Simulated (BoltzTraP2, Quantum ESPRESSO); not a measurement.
## Strain and the band edges of K2Te

Wanted: volume and shear deformation potentials of K2Te, with elastic constants from the same runs. The cell was relaxed beforehand at this level; its volume lies 9.9 % under that of the starting entry.

Method: DFT LDA, scalar-relativistic, plane waves, GBRV ultrasoft pseudopotentials, in Quantum ESPRESSO 7.5.

The database entry behind the starting cell differs from later determinations by our own check (0.1 to 0.3 % short, probably kX units), so it need not match the best structure at ambient conditions.

## Step 1: Set-up

Symmetry: Fm-3m, No. 225, cubic system. The conventional cell has a = 7.873 Å, b = 7.873 Å, c = 7.873 Å, α = 90.00°, β = 90.00°, γ = 90.00°. K has 4 Te at 3.41 Å nearest. Nearest to Te lie 8 K at 3.41 Å. Farther neighbours and most contacts between anions are not listed.

## Step 2: Ground state

The self-consistent density of the unstrained cell, on which its band runs build.

scf.in

```
&control
   calculation = 'scf'
   prefix = 'x'
   outdir = './tmp'
   pseudo_dir = './pseudo'
   tprnfor = .true.
   tstress = .true.
/
&system
   ibrav = 0
   nat = 3
   ntyp = 2
   ecutwfc = 40.0
   ecutrho = 240.0
   occupations = 'fixed'
   nbnd = 14
/
&electrons
   conv_thr = 1.0d-12
   mixing_beta = 0.7
   electron_maxstep = 100
/
ATOMIC_SPECIES
 K      39.0983  K.upf
 Te    127.6000  Te.upf
CELL_PARAMETERS angstrom
     0.000000000    3.936722228    3.936722228
     3.936722228    0.000000000    3.936722228
     3.936722228    3.936722228    0.000000000
ATOMIC_POSITIONS crystal
 K      0.250000000   0.250000000   0.250000000
 K      0.750000000   0.750000000   0.750000000
 Te     0.000000000   0.000000000   0.000000000
K_POINTS automatic
 6 6 6 0 0 0
```

Run with:

```console
$ OMP_NUM_THREADS=1 mpirun -n 4 pw.x -nk 4 -in scf.in > scf.out
```

What it wrote:

```text
Program PWSCF v.7.5

     This program is part of the open-source Quantum ESPRESSO suite
     for quantum simulation of materials; please cite
         "P. Giannozzi et al., J. Phys.:Condens. Matter 21 395502 (2009);
         "P. Giannozzi et al., J. Phys.:Condens. Matter 29 465901 (2017);
         "P. Giannozzi et al., J. Chem. Phys. 152 154105 (2020);
     in publications or presentations arising from this work. More details at

     Message from routine setup:
[...]
Total force =     0.000000     Total SCF correction =     0.000000

     Computing stress (Cartesian axis) and pressure

          total   stress  (Ry/bohr**3)                   (kbar)     P=       -3.31
[...]
-0.00000000  -0.00002251  -0.00000000           -0.00       -3.31       -0.00
  -0.00000000  -0.00000000  -0.00002251           -0.00       -0.00       -3.31

     Writing all to output data dir ./tmp/x.save/ :
     XML data file, charge density, pseudopotentials, collected wavefunctions

   JOB DONE.
[key lines of the parts left out:]
!    total energy              =    -140.69374866 Ry
convergence has been achieved in  26 iterations
```

The job ended after 15 s (4 MPI ranks of Arm Neoverse V2, shared host; peak memory 0.13 GiB).

Numbers from this step:

| Property | Result |
| --- | --- |
| free energy | -1914.2360 eV |
| energy per atom | -638.0787 eV |
| volume per atom | 40.67 Å³ |
| pressure | -0.331 GPa |
| gap on the ground-state mesh | 2.187 eV |

At this level the gap is 2.19 eV on the k-mesh of the self-consistent run, which can miss the band edges.

## Step 3: Curvature at the band edges

Central differences along 13 directions give the curvature at each extremum. Two step lengths are used, which the caption names.

bands.in

```
&control
  verbosity = 'high'
   calculation = 'bands'
   prefix = 'x'
   outdir = './tmp'
   pseudo_dir = './pseudo'
/
&system
  nbnd = 21
   ibrav = 0
   nat = 3
   ntyp = 2
   ecutwfc = 40.0
   ecutrho = 240.0
   occupations = 'fixed'
/
&electrons
  diago_full_acc = .true.
  diago_thr_init = 1.0d-9
   conv_thr = 1.0d-12
   mixing_beta = 0.7
   electron_maxstep = 100
/
ATOMIC_SPECIES
 K      39.0983  K.upf
 Te    127.6000  Te.upf
CELL_PARAMETERS angstrom
     0.000000000    3.936722228    3.936722228
     3.936722228    0.000000000    3.936722228
     3.936722228    3.936722228    0.000000000
ATOMIC_POSITIONS crystal
 K      0.250000000   0.250000000   0.250000000
 K      0.750000000   0.750000000   0.750000000
 Te     0.000000000   0.000000000   0.000000000
K_POINTS crystal
 159
   0.000000000  0.000000000  0.000000000 1
   0.000000000  0.005012390  0.005012390 1
   0.005012390  0.000000000  0.005012390 1
   0.005012390  0.005012390  0.000000000 1
   0.003544295  0.003544295  0.007088591 1
  -0.003544295  0.003544295  0.000000000 1
   0.003544295  0.007088591  0.003544295 1
  -0.003544295  0.000000000  0.003544295 1
      [... 151 more points cut here ...]
```

Run with:

```console
$ OMP_NUM_THREADS=1 mpirun -n 4 pw.x -nk 4 -in bands.in > bands.out
```

What it wrote:

```text
[banner, memory and clock lines left out]
Program PWSCF v.7.5

     Atomic positions and unit cell read from directory:
     ./tmp/x.save/

     Message from routine setup:
     using ibrav=0 with symmetry is DISCOURAGED, use correct ibrav instead

     G-vector sticks info

     bravais-lattice index     =            0
     lattice parameter (alat)  =      10.5208  a.u.
     unit-cell volume          =     823.4380 (a.u.)^3
     number of atoms/cell      =            3
     number of atomic types    =            2
     number of electrons       =        24.00
[...]
9.0214   9.0214   9.4648   9.4652   9.4652

          k =-0.0000 0.0071 0.0000 (  3527 PWs)   bands (ev):

[...]
9.0214   9.0214   9.4648   9.4652   9.4652

          k = 0.0000-0.0000 0.0071 (  3527 PWs)   bands (ev):

[...]
9.0214   9.0214   9.4648   9.4652   9.4652

     [... levels at further points cut ...]
          k = 0.0409-0.5571 0.4753 (  3518 PWs)   bands (ev):

   -26.7364 -26.7317 -10.6393 -10.5608 -10.5230 -10.4007 -10.3660 -10.3350
    -6.2012   1.5903   1.9115   2.2526   5.5768   6.9585   7.9125   8.0300
     8.4307   8.8658   9.8019   9.8983  10.6268

     XML data file, pseudopotentials, collected wavefunctions
```

The job ended after 76 s (4 MPI ranks; peak memory 0.09 GiB; 5.1 min of CPU time).

This step gave:

```
gap                             : 2.186 eV
least direct gap at the extrema : 2.303 eV
```

Principal masses from central differences at 0.008 and 0.03 1/Å; none where several bands meet, where no mass tensor could be fitted or where the gap at the point is too small for a parabola; 0.04 and 0.08 1/Å away from Γ, where the plane-wave count jumps with k. Band extrema:

| band | point | k1 | k2 | k3 | valleys in the zone | degeneracy | E - E_VBM (eV) | direct gap there (eV) | m1 (m_e) | m2 (m_e) | m3 (m_e) | DOS mass of one valley (m_e) | conductivity mass (m_e) | non-parabolicity (1/eV) |
| --- | --- | --- | --- | --- | --- | --- | --- | --- | --- | --- | --- | --- | --- | --- |
| conduction | Γ | 0 | 0 | 0 | 1 | 1 | 2.186 | 2.303 | 0.279 | 0.279 | 0.279 | 0.279 | 0.279 | - |
| conduction | X | 0 | -0.5 | -0.5 | 3 | 1 | 2.959 | 2.963 | 0.643 | 0.937 | 0.937 | 0.827 | 0.813 | - |
| valence | Γ-K 0.97 | 0 | 0.365 | -0.365 | 12 | 1 | 0 | 3.307 | 2.84 | 15.6 | 22.6 | 9.98 | 6.51 | - |

The refined gap is 2.186 eV, within a few meV of the value on the ground-state mesh. Spin–orbit coupling is left out, and with these heavy atoms it can move the edges and change the masses.

## Step 4: Ground state of the strained cell: uniform, +1 %

Uniform scaling of the cell gives the volume potentials and the stiffness against it.

The cell differs from the one that the last finished run ended in (a 5.567 → 5.623 Å, b 5.567 → 5.623 Å, c 5.567 → 5.623 Å).

Changes to scf.in since step 2:

```diff
@@ -18,3 +18,3 @@
 &electrons
-   conv_thr = 1.0d-12
+   conv_thr = 1.0d-10
    mixing_beta = 0.7
@@ -26,5 +26,5 @@
 CELL_PARAMETERS angstrom
-     0.000000000    3.936722228    3.936722228
-     3.936722228    0.000000000    3.936722228
-     3.936722228    3.936722228    0.000000000
+     0.000000000    3.976089450    3.976089450
+     3.976089450    0.000000000    3.976089450
+     3.976089450    3.976089450    0.000000000
 ATOMIC_POSITIONS crystal
@@ -34,2 +34,2 @@
 K_POINTS automatic
- 6 6 6 0 0 0
+ 4 4 4 0 0 0
```

Run with:

```console
$ OMP_NUM_THREADS=1 mpirun -n 4 pw.x -nk 4 -in scf.in > scf.out
```

What it wrote:

```text
[banner, memory and clock lines left out]
Program PWSCF v.7.5

     Message from routine setup:
     using ibrav=0 with symmetry is DISCOURAGED, use correct ibrav instead

     G-vector sticks info

     bravais-lattice index     =            0
     lattice parameter (alat)  =      10.6260  a.u.
     unit-cell volume          =     848.3890 (a.u.)^3
     number of atoms/cell      =            3
     number of atomic types    =            2
     number of electrons       =        24.00
[...]
atom    3 type  2   force =     0.00000000    0.00000000    0.00000000

     Total force =     0.000000     Total SCF correction =     0.000000

     Computing stress (Cartesian axis) and pressure

          total   stress  (Ry/bohr**3)                   (kbar)     P=       -8.16
[...]
0.00000000  -0.00005545   0.00000000            0.00       -8.16        0.00
   0.00000000   0.00000000  -0.00005545            0.00        0.00       -8.16

     XML data file, charge density, pseudopotentials, collected wavefunctions
[key lines of the parts left out:]
!    total energy              =    -140.69393598 Ry
convergence has been achieved in  14 iterations
```

It took 6.9 s on 4 MPI ranks; peak memory 0.21 GiB.

The run ends at a pressure of -0.82 GPa.

## Step 5: Strained cell: uniform, +1 %

The levels at the band extrema in this cell.

bands.in

```
&control
  verbosity = 'high'
   calculation = 'bands'
   prefix = 'x'
   outdir = './tmp'
   pseudo_dir = './pseudo'
/
&system
  nbnd = 18
   ibrav = 0
   nat = 3
   ntyp = 2
   ecutwfc = 40.0
   ecutrho = 240.0
   occupations = 'fixed'
/
&electrons
  diago_full_acc = .true.
  diago_thr_init = 1.0d-9
   conv_thr = 1.0d-10
   mixing_beta = 0.7
   electron_maxstep = 100
/
ATOMIC_SPECIES
 K      39.0983  K.upf
 Te    127.6000  Te.upf
CELL_PARAMETERS angstrom
     0.000000000    3.976089450    3.976089450
     3.976089450    0.000000000    3.976089450
     3.976089450    3.976089450    0.000000000
ATOMIC_POSITIONS crystal
 K      0.250000000   0.250000000   0.250000000
 K      0.750000000   0.750000000   0.750000000
 Te     0.000000000   0.000000000   0.000000000
K_POINTS crystal
 7
   0.000000000  0.000000000  0.000000000 1
   0.000000000 -0.365011137  0.365011137 1
  -0.365011137  0.000000000  0.365011137 1
  -0.365011137  0.365011137  0.000000000 1
  -0.365011137  0.269977726 -0.365011137 1
  -0.365011137 -0.365011137  0.269977726 1
   0.269977726 -0.365011137 -0.365011137 1
```

Run with:

```console
$ OMP_NUM_THREADS=1 mpirun -n 4 pw.x -nk 4 -in bands.in > bands.out
```

What it wrote:

```text
[banner, memory and clock lines left out]
Program PWSCF v.7.5

     Atomic positions and unit cell read from directory:
     ./tmp/x.save/

     Message from routine setup:
     using ibrav=0 with symmetry is DISCOURAGED, use correct ibrav instead

     G-vector sticks info

     bravais-lattice index     =            0
     lattice parameter (alat)  =      10.6260  a.u.
     unit-cell volume          =     848.3890 (a.u.)^3
     number of atoms/cell      =            3
     number of atomic types    =            2
     number of electrons       =        24.00
[...]
-26.9765 -26.9723 -10.8539 -10.7736 -10.7633 -10.6250 -10.6185 -10.5780
[...]
8.0509   8.5505

          k = 0.5162-0.0000-0.5162 (  3618 PWs)   bands (ev):

[...]
8.0509   8.5505

          k = 0.5162-0.5162 0.0000 (  3618 PWs)   bands (ev):

[...]
8.0509   8.5505

     [... levels at further points cut ...]
          k =-0.7071 0.1909 0.1909 (  3618 PWs)   bands (ev):

   -26.9765 -26.9723 -10.8539 -10.7736 -10.7633 -10.6250 -10.6185 -10.5780
    -6.3870   1.4200   1.7338   2.0707   5.3842   6.6745   7.7922   7.8546
     8.0509   8.5505

     XML data file, pseudopotentials, collected wavefunctions
```

The job ended after 3.7 s (4 MPI ranks; peak memory 0.21 GiB; 15 s of CPU time).

From the highest filled level of the list; bands 1 to 12 are filled. Levels at the listed points:

| k1 | k2 | k3 | band 10 (eV) | band 11 (eV) | band 12 (eV) | band 13 (eV) | band 14 (eV) | band 15 (eV) |
| --- | --- | --- | --- | --- | --- | --- | --- | --- |
| 0 | 0 | 0 | -0.0962 | -0.0962 | -0.0962 | 2.122 | 4.847 | 4.847 |
| 0 | -0.365 | 0.365 | -0.6507 | -0.3368 | 0 | 3.313 | 4.604 | 5.721 |
| -0.365 | 0 | 0.365 | -0.6507 | -0.3368 | 0 | 3.313 | 4.604 | 5.721 |
| -0.365 | 0.365 | 0 | -0.6507 | -0.3368 | 0 | 3.313 | 4.604 | 5.721 |
| -0.365 | 0.27 | -0.365 | -0.6507 | -0.3368 | 0 | 3.313 | 4.604 | 5.721 |
| -0.365 | -0.365 | 0.27 | -0.6507 | -0.3368 | 0 | 3.313 | 4.604 | 5.721 |
| 0.27 | -0.365 | -0.365 | -0.6507 | -0.3368 | 0 | 3.313 | 4.604 | 5.721 |

## Step 6: Ground state of the strained cell: uniform, -1 %

The same strain reversed: the difference of the two runs gives the linear term.

The cell differs from the one that the last finished run ended in (a 5.623 → 5.512 Å, b 5.623 → 5.512 Å, c 5.623 → 5.512 Å).

Changes to scf.in since step 4:

```diff
@@ -26,5 +26,5 @@
 CELL_PARAMETERS angstrom
-     0.000000000    3.976089450    3.976089450
-     3.976089450    0.000000000    3.976089450
-     3.976089450    3.976089450    0.000000000
+     0.000000000    3.897355006    3.897355006
+     3.897355006    0.000000000    3.897355006
+     3.897355006    3.897355006    0.000000000
 ATOMIC_POSITIONS crystal
```

Run with:

```console
$ OMP_NUM_THREADS=1 mpirun -n 4 pw.x -nk 4 -in scf.in > scf.out
```

What it wrote:

```text
[banner, memory and clock lines left out]
Program PWSCF v.7.5

     Message from routine setup:
     using ibrav=0 with symmetry is DISCOURAGED, use correct ibrav instead

     G-vector sticks info

     bravais-lattice index     =            0
     lattice parameter (alat)  =      10.4156  a.u.
     unit-cell volume          =     798.9811 (a.u.)^3
     number of atoms/cell      =            3
     number of atomic types    =            2
     number of electrons       =        24.00
[...]
atom    3 type  2   force =     0.00000000    0.00000000    0.00000000

     Total force =     0.000000     Total SCF correction =     0.000000

     Computing stress (Cartesian axis) and pressure

          total   stress  (Ry/bohr**3)                   (kbar)     P=        2.44
[...]
0.00000000   0.00001658   0.00000000            0.00        2.44        0.00
   0.00000000   0.00000000   0.00001658            0.00        0.00        2.44

     XML data file, charge density, pseudopotentials, collected wavefunctions
[key lines of the parts left out:]
!    total energy              =    -140.69264993 Ry
convergence has been achieved in  24 iterations
```

Wall time 9 s (4 MPI ranks); peak memory 0.21 GiB; 36 s of CPU time.

The run ends at a pressure of 0.24 GPa.

## Step 7: Strained cell: uniform, -1 %

Changes to bands.in since step 5:

```diff
@@ -27,5 +27,5 @@
 CELL_PARAMETERS angstrom
-     0.000000000    3.976089450    3.976089450
-     3.976089450    0.000000000    3.976089450
-     3.976089450    3.976089450    0.000000000
+     0.000000000    3.897355006    3.897355006
+     3.897355006    0.000000000    3.897355006
+     3.897355006    3.897355006    0.000000000
 ATOMIC_POSITIONS crystal
```

Run with:

```console
$ OMP_NUM_THREADS=1 mpirun -n 4 pw.x -nk 4 -in bands.in > bands.out
```

What it wrote:

```text
[banner, memory and clock lines left out]
Program PWSCF v.7.5

     Atomic positions and unit cell read from directory:
     ./tmp/x.save/

     Message from routine setup:
     using ibrav=0 with symmetry is DISCOURAGED, use correct ibrav instead

     G-vector sticks info

     bravais-lattice index     =            0
     lattice parameter (alat)  =      10.4156  a.u.
     unit-cell volume          =     798.9811 (a.u.)^3
     number of atoms/cell      =            3
     number of atomic types    =            2
     number of electrons       =        24.00
[...]
-26.4893 -26.4838 -10.4240 -10.3191 -10.3065 -10.1382 -10.1304 -10.0802
[...]
8.5022   9.1550

          k = 0.5162-0.0000-0.5162 (  3408 PWs)   bands (ev):

[...]
8.5022   9.1550

          k = 0.5162-0.5162 0.0000 (  3408 PWs)   bands (ev):

[...]
8.5022   9.1550

     [... levels at further points cut ...]
          k =-0.7071 0.1909 0.1909 (  3408 PWs)   bands (ev):

   -26.4893 -26.4838 -10.4240 -10.3191 -10.3065 -10.1382 -10.1304 -10.0802
    -6.0008   1.7576   2.1060   2.4584   5.7539   7.1750   8.2593   8.4324
     8.5022   9.1550

     XML data file, pseudopotentials, collected wavefunctions
```

Wall time 3.6 s (4 MPI ranks); peak memory 0.21 GiB; 14 s of CPU time.

From the highest filled level of the list; bands 1 to 12 are filled. Levels at the listed points:

| k1 | k2 | k3 | band 10 (eV) | band 11 (eV) | band 12 (eV) | band 13 (eV) | band 14 (eV) | band 15 (eV) |
| --- | --- | --- | --- | --- | --- | --- | --- | --- |
| 0 | 0 | 0 | -0.1417 | -0.1417 | -0.1417 | 2.25 | 4.835 | 4.835 |
| 0 | -0.365 | 0.365 | -0.7008 | -0.3524 | 0 | 3.296 | 4.717 | 5.801 |
| -0.365 | 0 | 0.365 | -0.7008 | -0.3524 | 0 | 3.296 | 4.717 | 5.801 |
| -0.365 | 0.365 | 0 | -0.7008 | -0.3524 | 0 | 3.296 | 4.717 | 5.801 |
| -0.365 | 0.27 | -0.365 | -0.7008 | -0.3524 | 0 | 3.296 | 4.717 | 5.801 |
| -0.365 | -0.365 | 0.27 | -0.7008 | -0.3524 | 0 | 3.296 | 4.717 | 5.801 |
| 0.27 | -0.365 | -0.365 | -0.7008 | -0.3524 | 0 | 3.296 | 4.717 | 5.801 |

## Step 8: Ground state of the strained cell: along z, +1 %

A stretch along z lowers the symmetry: it can split degenerate edges and shift valleys on the z axis against those on x and y.

The cell differs from the one that the last finished run ended in (a 5.512 → 5.595 Å, b 5.512 → 5.595 Å, c 5.512 → 5.567 Å, γ 60.0 → 59.7°).

Changes to scf.in since step 6:

```diff
@@ -26,5 +26,5 @@
 CELL_PARAMETERS angstrom
-     0.000000000    3.897355006    3.897355006
-     3.897355006    0.000000000    3.897355006
-     3.897355006    3.897355006    0.000000000
+     0.000000000    3.936722228    3.976089450
+     3.936722228    0.000000000    3.976089450
+     3.936722228    3.936722228    0.000000000
 ATOMIC_POSITIONS crystal
```

Run with:

```console
$ OMP_NUM_THREADS=1 mpirun -n 4 pw.x -nk 4 -in scf.in > scf.out
```

What it wrote:

```text
[banner, memory and clock lines left out]
Program PWSCF v.7.5

     Message from routine setup:
     using ibrav=0 with symmetry is DISCOURAGED, use correct ibrav instead

     G-vector sticks info

     bravais-lattice index     =            0
     lattice parameter (alat)  =      10.5735  a.u.
     unit-cell volume          =     831.6724 (a.u.)^3
     number of atoms/cell      =            3
     number of atomic types    =            2
     number of electrons       =        24.00
[...]
atom    3 type  2   force =    -0.00000000    0.00000000    0.00000000

     Total force =     0.000000     Total SCF correction =     0.000000

     Computing stress (Cartesian axis) and pressure

          total   stress  (Ry/bohr**3)                   (kbar)     P=       -5.01
[...]
-0.00000000  -0.00003061   0.00000000           -0.00       -4.50        0.00
   0.00000000   0.00000000  -0.00004089            0.00        0.00       -6.02

     XML data file, charge density, pseudopotentials, collected wavefunctions
[key lines of the parts left out:]
!    total energy              =    -140.69383921 Ry
convergence has been achieved in  16 iterations
```

It took 11 s on 4 MPI ranks; peak memory 0.21 GiB.

The run ends at a pressure of -0.50 GPa.

[end of part 1 of 3]

[Launcher and loader lines and one remark on files are left out of these logs.]

[Logs are printed without paths, hosts, clocks, repeated set-up lines and the standing remarks that a program may print on its own settings, such as how far it seeks lower states.]

[Hosts, paths, dates, database ids (printed as entryN), source tags and the programs' standing remarks are cut or masked in the printed files.]
